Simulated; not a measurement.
# V_Mg in MgO (Fm-3m), charge −2, part 2 of 2

Aim: the structure, spin and electronic states of V_Mg in MgO (Fm-3m) with charge −2. The model is a cell of 54 host atoms with 1 Mg taken out.

Plane-wave PAW DFT, r2SCAN; relaxation and single points of a defect supercell at fixed charge in a uniform background.

So far: The structure; Relaxation, r2SCAN.

### Step 3. Single point on the relaxed structure

Level of this step: plane-wave PAW DFT, r2SCAN; single point of a charged defect supercell on the structure relaxed with r2SCAN; PAW set soft_1.

Defect states can disperse in a cell of this size, so the energy is taken again at a 2×2×2 shifted mesh, on the relaxed structure. This run also reports how far each state near the gap is spread.

The sampling is now a 2×2×2 shifted mesh.

qm2.point/input.yaml reads:

```yaml
crystal:
  checkpoint: "../qm2.relax.run"
  host: checkpoint
total_charge: -2
basis:
  ecutwfc: 500
  xc_grid: 2
hamiltonian:
  xc: r2scan
  pseudopotentials: { kind: paw, paw: { folder: soft_1 } }
kpoints:
  mp_grid: { grid: [2, 2, 2], shift: [0.5, 0.5, 0.5] }
scf:
  occupations: { method: fermi_dirac, width: 0.01 }
  max_iter: 80
output:
  forces: true
  eigenvalues: true
  charged_corrections:
    epsilon: 3.24
    static_epsilon: 10.37
    defect_position: [0.666667, 0.666667, 0.333333]
  eigenstates: { localisation: true }
  populations: true
  band_densities: [{ bands: [v1, v1] }, { bands: [c1, c1] }]
  write_density: true
  write_potential: true
  volumetric_format: npy
checkpoint:
  read: "../qm2.relax.run"
  write: "../qm2.point.run"
  compress: false
  write_wavefunctions: false
  write_every: 100000
```

On the command line:

```bash
> dft run input.yaml --threads 4 --pin off --max-ram 15073MiB --backend cpu --events-out ev --progress --plain --runs-dir out
```

Numbers of over 12 decimals in the logs are rounded to 6 here.

The log of the run:

```text
[...]
Warning: at least one further symmetry operation maps every atom of the structure, as the run holds it, onto an atom to within 2.66e-5 (fractional), and is not used: no operation is sought that the atoms, as the run holds them, miss by more than 2.00e-5, [...]
crystal.checkpoint: the structure is that of <dir>, a `relax` run, at its step 5: its result, under r2scan at a charge of -2 e; 53 atoms read, 0 with a starting moment; crystal.structure_sha256 for this input is
[...]
Crystal: 53 atoms, lattice volume = 502.776 Å³
Basis set: ecut = 500 eV, 12675 PW (Γ), exchange–correlation on 144×144×144 points (8 copies of the dense FFT grid, shifted against one another)
Bands: 265, of which v1, the nominal top of the filled ones, is band 212 counted from 1 (211 counted from 0)
Symmetry: 1 space group operations
[...]
k-points: 4 of 8 (time reversal used)
[...]
Stability of the state it starts from, as read at its close in the unpolarized treatment: not read negative (Ritz values of 1 − χ₀K, real part plus size of imaginary part, from 0.96 to 1.2, by its mixing steps under no symmetry)
[...]
SCF iter   6: F=-65504.285219 eV  HF=-65504.285219 eV  |F-HF|=4.29e-8  |Δ(HF+E_count)|=   9.98e-8  Δρ=5.02e-6  dr2=7.55e-8  dr2_τ=1.20e-8  ethr=2.36e-11  ⟨swp⟩=10.8  Hψ=6854  notcnv=0
SCF 1 converged in 6 iterations: F = -65504.285219 eV  dr2 = 7.55e-8
[...]
SCF converged after 6 iterations
Free energy (F): -65504.285219 eV
[...]
Internal energy: -65504.285219 eV  (E = F + TS)
E sigma→0 (E₀):  -65504.285219 eV
Fermi energy:    10.492111 eV
[...]
--- Forces (eV/Å), atoms counted from 1 ---
  atom   1  Mg    -0.00152041    -0.00146259     0.00854962
  atom   2  O     -0.00407985    -0.00475886     0.00228462
  [... 12 atoms left out ...]
  atom  15  Mg     0.00479141     0.00301449     0.00334049
  [... 12 atoms left out ...]
  atom  28  O      0.01128167     0.01014755     0.04143800
  [... 3 atoms left out ...]
  atom  32  O      0.01066108     0.04067528     0.01173068
  [... 1 atom left out ...]
  atom  34  O     -0.04267023    -0.00945051    -0.01180628
  atom  35  Mg    -0.00377768    -0.00039015     0.00366083
  [... 8 atoms left out ...]
  atom  44  O      0.04212395     0.01226747     0.01105636
  [... 1 atom left out ...]
  atom  46  O     -0.01124752    -0.04166138    -0.01049743
  atom  47  Mg     0.00012929    -0.00406832     0.00369760
  [... 2 atoms left out ...]
  atom  50  O     -0.01142905    -0.01253542    -0.04175056
  [... 1 atom left out ...]
  atom  52  Mg     0.00353243     0.00298061     0.00472922
  [... 1 atom left out ...]
  max |Σ_I F_I| component: 8.66e-3 eV/Å
--- Charged-cell corrections in eV (Makov–Payne, q = -2.000 e, ε = 3.240 of the electrons, 10.370 with the ions) ---
[...]
E_corr1          = +3.228629  (monopole, q²α_M/2εL)
  F Makov-Payne    = n/a  (the rows are of the electrons' constant alone; dft place-levels tells what screens the charge)
[...]
--- Band table (eV) ---
[...]
[... further k-points left out ...]
--- Löwdin populations: 53 sites ---
  site symbol       q [e]
     0     Mg      8.4445
     1      O      7.4337
  [... 12 atoms left out ...]
    14     Mg      8.4383
  [... 12 atoms left out ...]
    27      O      7.4442
  [... 3 atoms left out ...]
    31      O      7.4442
  [... 1 atom left out ...]
    33      O      7.4442
    34     Mg      8.4384
  [... 8 atoms left out ...]
    43      O      7.4442
  [... 1 atom left out ...]
    45      O      7.4442
    46     Mg      8.4384
  [... 2 atoms left out ...]
    49      O      7.4442
  [... 1 atom left out ...]
    51     Mg      8.4383
  [... 1 atom left out ...]
  spilling = 0.008845 (of n_electrons = 424.000000)
--- Band densities, each state counted as filled ---
  window                                       electrons  max residual (eV)  cut levels
  bands: [v1, v1]                               2.000000             2.0e-9           1
  bands: [c1, c1]                               2.000000             2.6e-4           0
```

It took 67 s on 4 threads of Arm Neoverse V1, shared host; peak memory 3.3 GiB.

Under r2SCAN at a 2×2×2 shifted mesh the largest force component on this structure is 0.04 eV/Å.

States next to the filling edge at the first k-point, on the run's own zero (eigenstates.tsv). The participation number counts the atoms that a state is spread over, of 53; bands count from 0.

```tsv
spin	band	energy (eV)	occupation	participation	largest share on	share
both	206	6.975	2.00	23.9	O34	0.07
both	207	7.148	2.00	13.3	O28	0.11
both	208	7.425	2.00	11.6	O34	0.16
both	209	7.425	2.00	11.6	O50	0.14
both	210	7.485	2.00	13.5	O44	0.15
both	211	7.485	2.00	13.5	O32	0.15
both	212	13.484	0.00	52.5	O6	0.03
both	213	15.411	0.00	51.7	O8	0.02
both	214	16.073	0.00	47.5	O6	0.04
both	215	16.149	0.00	47.9	O10	0.04
both	216	16.149	0.00	47.9	O22	0.04
```

Under r2SCAN at the first k-point of a 2×2×2 shifted mesh, the highest filled state is spread over 13 of 53 atoms, and the lowest empty one, 6.00 eV above it, is spread over 52 of 53 atoms.

Valence electrons by atom (Löwdin), nearest atoms first, with the excess over far atoms of the same element, which can also hold differences between inequivalent host sites (the log counts sites from 0):

```tsv
atom	distance from the centre (Å)	electrons	excess
O46	2.23	7.444	0.011
O34	2.23	7.444	0.011
O28	2.23	7.444	0.011
O50	2.23	7.444	0.011
O44	2.23	7.444	0.011
O32	2.23	7.444	0.011
Mg52	2.90	8.438	-0.004
Mg35	2.90	8.438	-0.004
```

Smooth density of the highest filled band in the ac plane at fractional y = 0.667, through the centre, with atoms of Mg within 0.45 Å of it.

Ten steps, logarithmic in the rise over the least value, from '_' (-0.05 × 1e-3 Å⁻³) to '@' (3.51 × 1e-3 Å⁻³), each cell a mean:
```
--========--::::--::::----====--====--::------::--
--======++==----::::::::--========----::--====--::
======--========::::::::----====----==----======--
==++==--::======--------::--==--::----==----====--
--======----==++==--====------==------==--::::--::
::--============----======----------======--::::::
::::--==++++====--::--------::::==========--::::::
--::::--====----====::----------++++--------::::::
::::::::--------==::--++******==..----::::----::::
::::::----==--::----++**%%%%%%##**==--::--====--::
::--::::--====----++**##%%@@@@%%####**++::======--
------::::--==--==**%%%%%%%%@@@@%%%%%%%%++::====--
--====----------==**%%@@%%########%%@@@@%%++----::
--========----::--**%%@@@@%%**++++**%%@@@@%%++::::
--====----==----====##%%@@%%**==--==##%%@@%%**====
++==----::----==++__**##%%##**--::::==**##%%##++..
==----------======--==##%%%%##++--::--**##%%%%**--
--::--==--======------**%%@@@@##++==++**%%@@@@%%++
--::------======--::::==##@@@@@@##**####%%@@@@%%**
------------====----------##@@@@%%%%%%%%%%%%%%%%**
----====--::--------====----**####%%@@@@@@%%####**
----====--::::::::--======----++**##%%@@@@%%##**==
--::------::::::::::--------::--::==**######**==::
==--------::::::::::::::----::--++----==++++==----
```
Columns run along a (8.9 Å), rows up along c (8.9 Å). Atoms in or near the plane, at fractional coordinates: Mg at (0.99, 0.01), Mg at (0.99, 0.33), Mg at (0.00, 0.67), Mg at (0.33, 0.00), Mg at (0.34, 0.33), Mg at (0.34, 0.66), Mg at (0.67, 0.01), Mg at (0.67, 0.66).

Smooth density of the lowest empty band in the ac plane at fractional y = 0.667, through the centre, with atoms of Mg within 0.45 Å of it.

Values in units of 1e-3 Å⁻³, 13 rows by 16 columns, each cell a mean:
```
2.7 3.9 4.8 4.3 3.9 3.4 2.8 4.3 4.0 4.1 3.2 2.5 3.4 3.6 3.5 3.0
4.6 5.2 5.4 4.4 4.2 4.4 4.2 4.7 4.2 3.9 4.6 4.6 4.7 4.2 3.4 3.9
4.4 4.1 4.7 5.5 5.0 4.4 3.7 3.6 4.5 4.7 4.7 4.4 3.9 4.5 4.6 4.2
3.4 4.2 4.3 5.0 3.3 2.9 3.2 3.4 3.8 3.0 2.8 3.6 4.0 4.1 3.9 2.9
3.9 3.2 4.4 4.2 3.1 3.7 2.6 3.3 3.4 2.8 3.2 2.7 3.5 3.9 3.8 3.1
3.6 4.1 4.5 3.4 3.4 3.0 2.5 3.1 2.8 2.6 2.5 2.4 3.4 3.5 3.1 3.7
4.1 4.1 4.5 4.3 3.7 3.6 3.1 2.8 2.5 2.1 2.2 2.5 3.1 3.7 3.6 3.7
3.6 4.1 4.1 4.7 3.1 2.6 2.8 2.4 2.1 2.1 2.1 2.0 2.2 3.0 2.9 2.6
3.0 4.0 4.7 4.7 3.2 3.6 2.4 2.7 2.2 2.1 2.2 2.2 2.1 2.4 2.5 3.0
2.5 3.7 4.7 4.0 4.2 3.1 2.4 3.1 2.6 2.1 2.1 2.1 2.1 2.1 2.6 2.7
3.6 3.9 4.5 4.3 4.0 4.1 3.6 3.7 3.5 2.8 2.4 2.1 2.2 2.5 2.8 3.3
3.3 3.3 3.7 4.6 3.9 3.7 3.5 3.1 3.7 3.0 2.4 2.6 2.5 3.0 2.9 2.7
3.0 3.7 4.1 4.3 2.8 4.1 3.1 3.8 3.9 2.8 3.3 2.6 3.1 3.4 2.8 3.2
```
Columns run along a (8.9 Å), rows up along c (8.9 Å). Atoms in or near the plane, at fractional coordinates: Mg at (0.99, 0.01), Mg at (0.99, 0.33), Mg at (0.00, 0.67), Mg at (0.33, 0.00), Mg at (0.34, 0.33), Mg at (0.34, 0.66), Mg at (0.67, 0.01), Mg at (0.67, 0.66).

Valence density in the ac plane at fractional y = 0.667, through the centre, with atoms of Mg within 0.45 Å of it. It is the smooth field of the valence electrons, not physical close to the nuclei.

Ten steps, logarithmic in the rise over the least value, from '_' (0 e/Å³) to '@' (25 e/Å³), each cell a mean:
```
%%##::______..++%%%%++..______::##%%**..______::**
==--..________..==++--..________::==--..________..
__________________....______________________..____
__________________________________________________
__________________________________________________
..__________......____________....____________::--
**::________::****==________..++**==..______..++##
@@##..______::##@@%%--______..##@@%%==______..++@@
@@%%--______..++@@@@**..______==%%@@##..______::**
++++::________..==**==..______..==**++..________..
__..______________....____________....______..____
__________________________________________________
__________________________________________________
..__________..::::..________________________..::::
**::________::**##++..______________________..**##
@@**..______::##@@@@==______________________..**@@
@@##::________==%%@@**..______________________--##
++==..________..--++==..________________________::
....______________....____________________________
__________________________________________________
__________________________________________________
..__________..::::__________..----..________..--==
##::________--####==________..**%%**::______..**%%
@@**..______--%%@@%%::______..**@@@@**..____..**@@
```
Columns run along a (8.9 Å), rows up along c (8.9 Å). Atoms in or near the plane, at fractional coordinates: Mg at (0.99, 0.01), Mg at (0.99, 0.33), Mg at (0.00, 0.67), Mg at (0.33, 0.00), Mg at (0.34, 0.33), Mg at (0.34, 0.66), Mg at (0.67, 0.01), Mg at (0.67, 0.66).

From the caveats of place-levels on the r2SCAN run of this state at a 2×2×2 shifted mesh, each cut to its opening words:

- charge −2: it parts from the run at its places by a charge that spreads by about 2.5 Å along one vector (1.3 Å or more is wide), by its potential at epsilon 3.24, taken [...]
- charge −2: its alignment with the host at atomic sites is doubtful: the cell is too small to show whether the defect's potential has decayed: take a larger one

### Step 4. What came out

- charge: −2
- total moment: none, the run has no spin polarisation
- energy gained in the first finished relaxation of this state as set up: 3.28 eV, from the randomly displaced start
- largest displacement from the ideal sites: 0.13 Å
- atoms nearest to the centre: O 2.23, O 2.23, O 2.23, O 2.23, O 2.23, O 2.23 Å
- highest filled state at the first k-point: spread over 13 of 53 atoms
- lowest empty state at the first k-point: 6.00 eV above it, spread over 52 of 53 atoms

**Reading.** At charge −2 the cell relaxes by 3.28 eV from its start (a figure that depends in part on that start) in its first finished relaxation; after the last one (r2SCAN) atoms stand up to 0.13 Å from the ideal sites; at the first k-point the highest filled state is spread over 13 of 53 atoms and the lowest empty one lies 6.00 eV above it. place-levels (r2SCAN) holds charge −2 at 0 μB, and puts (−1/−2) at 0.80 eV above the valence top, with a gap of 5.68 eV. The energy fell by 3.275 eV from the randomly displaced start; against the sites as typed, O34 ends farthest off, by 0.13 Å, once the mean shift is taken out. Against a neutral run at the same places, place-levels reads the difference in charge as wide (2.50 Å where it is widest against the cell, wide from 1.26 Å); the carrier so read can be that of either run. Limits: the images are only 8.9 Å apart; r2SCAN makes the gap too small and tends to spread out bound carriers.

[Logs are printed without paths, hosts, clocks, repeated set-up lines and the standing remarks that a program may print on its own settings, such as how far it seeks lower states.]

[Hosts, paths, dates, database ids (printed as entryN), source tags and the programs' standing remarks are cut or masked in the printed files.]

[A defect's name tells the site on which it was built; relaxed atoms can leave that site.]

[For some hosts the program warned that the k-mesh of the response run may be too coarse for force constants and the static dielectric constant; such warnings are not shown here.]
